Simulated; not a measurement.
# Settings and their price: liquid HfO2 at 3173 K (129 atoms)

Density of this cell: 8.15 g/cm³. The cell holds 129 atoms: 43 Hf and 86 O. Its edges and angles: a = 12.261 Å, b = 12.261 Å, c = 12.261 Å, α = 90.0°, β = 90.0°, γ = 90.0°. 129 atoms (43 Zr, 86 O) placed at random at 4.77 g/cm³, melted at 4500 K for 20 ps at fixed volume with the Morse and Coulomb pair potential with partial charges (Pedone, Malavasi, Menziani, Cormack and Segre, J. Phys. Chem. B 110, 11780 (2006)). Snapshot at the end of a hold of 20 ps at 3173 K and fixed volume. Then Zr was replaced by Hf (the potential has no terms for the new elements, so the cell is a start for a DFT relaxation). The volume was set by a measured density of the final compound.

Geometry: as built.

Reference run: Kohn-Sham DFT, PBE, PAW (set soft_2), plane waves, cutoff 420 eV, Γ point, fermi-dirac smearing of 0.273 eV.

| Item | Value |
| --- | --- |
| r.m.s. force component | 1.454 eV/Å |
| pressure | -9.116 GPa |
| spacing of highest filled and lowest empty level | 1.772 eV |
| SCF cycles | 12 |
| time | 38 s on 16 threads of Arm Neoverse V2, shared host |

**Question.** The same geometry is run again with each of these changes. How far do the results move, and how long does each run take?
- support functions low
- support functions high
- cutoff 250 eV
- cutoff 300 eV
- dispersion D4
- own harder PAW set (930 eV)

Each row is set against the plane-wave reference (Kohn-Sham DFT, PBE, PAW (set soft_2), plane waves; r.m.s. force component 1.45 eV/Å). Energies are set beside the reference only for runs with its functional, potentials and electron count. The program adds a Pulay correction for the finite basis to its stress, so pressure follows the cutoff otherwise than in a code without one. Times are for 16 threads of Arm Neoverse V2, shared host. The reference's time includes ELF and grids, which some other runs skip.

| run | Δ force, r.m.s. (meV/Å) | share of r.m.s. force (%) | Δ energy (meV/atom) | Δ pressure (GPa) | Δ gap (eV) | cycles | time | host memory (GiB) |
| --- | --- | --- | --- | --- | --- | --- | --- | --- |
| reference | - | - | - | - | - | 12 | 38 s | 4.5 |
| support functions low | 2.88 | 0.198 | -6.16 | -0.0333 | -3.0e-4 | 16 | 2.6 min | 6.4 |
| support functions high | 2.79 | 0.192 | -6.34 | -0.0326 | 3.0e-4 | 28 | 22 min | 26 |
| cutoff 250 eV | 251 | 17.3 | 1548 | 1.21 | -0.0319 | 14 | 25 s | 2.7 |
| cutoff 300 eV | 134 | 9.19 | 322 | 0.0074 | -0.0107 | 13 | 29 s | 3.3 |
| dispersion D4 | 13.0 | 0.895 | - | -1.88 | 0 | 12 | 43 s | 4.5 |
| own harder PAW set (930 eV) | 2.84 | 0.196 | - | 0.0349 | -7.0e-4 | 17 | 2.7 min | 13 |

Among the changes of functional, dispersion, potentials or spin set against this reference, dispersion D4 moves the forces most, by 13 meV/Å r.m.s. (0.90 %). Among numerical settings the force difference runs from 2.8 meV/Å (support functions high) to 251 meV/Å (cutoff 250 eV). At 129 atoms the fastest of the runs at a preset level, support functions low, takes roughly 4.1 times the time of plane waves (whose run also made extra analyses, so the like-for-like ratio is larger), in 16 SCF cycles against 12. Differences between support functions and plane waves include what basis error the plane-wave run still has. 

[Hosts, paths, dates, database ids (printed as entryN), source tags and the programs' standing remarks are cut or masked in the printed files.]
